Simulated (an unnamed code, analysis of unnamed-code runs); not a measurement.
Entries from a set of simulations; values are calculated unless marked as measured.

**Migration in Li5NCl2 (R-3m): Cl_i by the interstitialcy path, charge −1**

The cell holds 73 atoms: 45 Li, 9 N and 19 Cl. Cell: a = 10.815 Å, b = 10.815 Å, c = 9.688 Å, α = 79.3°, β = 79.3°, γ = 60.0°. It derives from Li5NCl2 (space group R-3m). Nearest the centre at fractional (0.534, 0.367, 0.693): Cl73 at 0.53 Å, Li33 at 2.03 Å, Li58 at 2.12 Å, Li34 at 2.25 Å, Li29 at 2.68 Å, Cl15 at 2.79 Å, Cl39 at 2.82 Å, Li36 at 3.22 Å. The cell carries charge −1.

```
method                                  : plane-wave PAW DFT, PBEsol; relaxation of all atoms of a defect supercell at fixed charge in a uniform background (and 1 further level or step)
program                                 : unnamed code
settings of one run                     : cutoff 420 eV, 1×1×1 k-mesh, hop length ideal 2.2013 Å
cost                                    : 3 runs, 4.5 min in all on 4 threads of Arm Neoverse V2, shared host (the runs of this entry)
notes                                   : The cell carries charge −1 in a uniform background. One k-point samples the zone, so gaps and level spacings can miss the band edges.
end less start                          : 0.25 eV
hop length                              : 1.75 Å
band iterations, as the log counts them : 7
```

No image lies above both ends, so there is no barrier between them: the higher end is not a stable place at this charge. No image-charge correction is applied; it largely cancels along a path if the charge stays localised alike.

[Logs are printed without paths, hosts, clocks, repeated set-up lines and the standing remarks that a program may print on its own settings, such as how far it seeks lower states.]

[Hosts, paths, dates, database ids (printed as entryN), source tags and the programs' standing remarks are cut or masked in the printed files.]
